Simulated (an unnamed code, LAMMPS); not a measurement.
**What do other settings change for amorphous SnO2 (72 atoms)?**

Density of this cell: 6.28 g/cm³. The cell holds 72 atoms: 24 Sn and 48 O. Its edges and angles: a = 9.851 Å, b = 9.851 Å, c = 9.851 Å, α = 90.0°, β = 90.0°, γ = 90.0°. 72 atoms (24 Sn, 48 O) placed at random at 6.03 g/cm³, melted at 5000 K for 10 ps at fixed volume with the Morse and Coulomb pair potential with partial charges (Pedone, Malavasi, Menziani, Cormack and Segre, J. Phys. Chem. B 110, 11780 (2006)). Quenched from 5000 K to 300 K at 50 K/ps and fixed volume, held 10 ps at zero pressure, then minimised at fixed cell.

Geometry: as in the input.

Reference run: Kohn-Sham DFT, PBE, PAW (set soft_2), plane waves (unnamed code), cutoff 420 eV, Γ point, fermi-dirac smearing of 0.025 eV.

| Quantity | Value |
| --- | --- |
| r.m.s. force component | 0.5264 eV/Å |
| pressure | 7.604 GPa |
| gap (highest filled to lowest empty level) | 0.2783 eV |
| SCF cycles | 11 |
| time | 17 s on 4 threads of Arm Neoverse V2, shared host |

**Question.** The same geometry is run again with each of these changes. How far do the results move, and how long does each run take?
- functional HSE06
- cutoff 600 eV
- functional RPBE
- dispersion D4
- basis.ecutwfc = "800 eV"

Differences are against the plane-wave reference (Kohn-Sham DFT, PBE, PAW (set soft_2), plane waves), whose r.m.s. force component is 0.526 eV/Å. Energies are set beside the reference only for runs with its functional, potentials and electron count. The program adds a Pulay correction for the finite basis to its stress, so pressure follows the cutoff otherwise than in a code without one. Times are for 4 threads of Arm Neoverse V2, shared host. The reference's time includes grids, which some other runs skip.

```csv
run,"Δ force, r.m.s. (meV/Å)",share of r.m.s. force (%),Δ energy (meV/atom),Δ pressure (GPa),Δ gap (eV),cycles,time,host memory (GiB)
reference,-,-,-,-,-,11,17 s,1.3
functional HSE06,171,32.6,-,-8.34,1.49,24,4.8 min,3.1
cutoff 600 eV,1.68,0.319,-5.67,-0.0447,0.001,11,25 s,1.9
functional RPBE,39.2,7.44,-,3.69,0.0572,10,16 s,1.3
dispersion D4,10.7,2.04,-,-2.95,0,11,17 s,1.3
basis.ecutwfc = "800 eV",1.8,0.342,-6.06,-0.0512,0.001,11,38 s,2.9
```

Among the changes of functional, dispersion, potentials or spin set against this reference, functional HSE06 moves the forces most, by 171 meV/Å r.m.s. (33 %). Among numerical settings the force difference runs from 1.7 meV/Å (cutoff 600 eV) to 1.8 meV/Å (basis.ecutwfc = "800 eV"). The gap changes by +1.49 eV with HSE06. 

[Logs are printed without paths, hosts, clocks, repeated set-up lines and the standing remarks that a program may print on its own settings, such as how far it seeks lower states.]

[Hosts, paths, dates, database ids (printed as entryN), source tags and the programs' standing remarks are cut or masked in the printed files.]
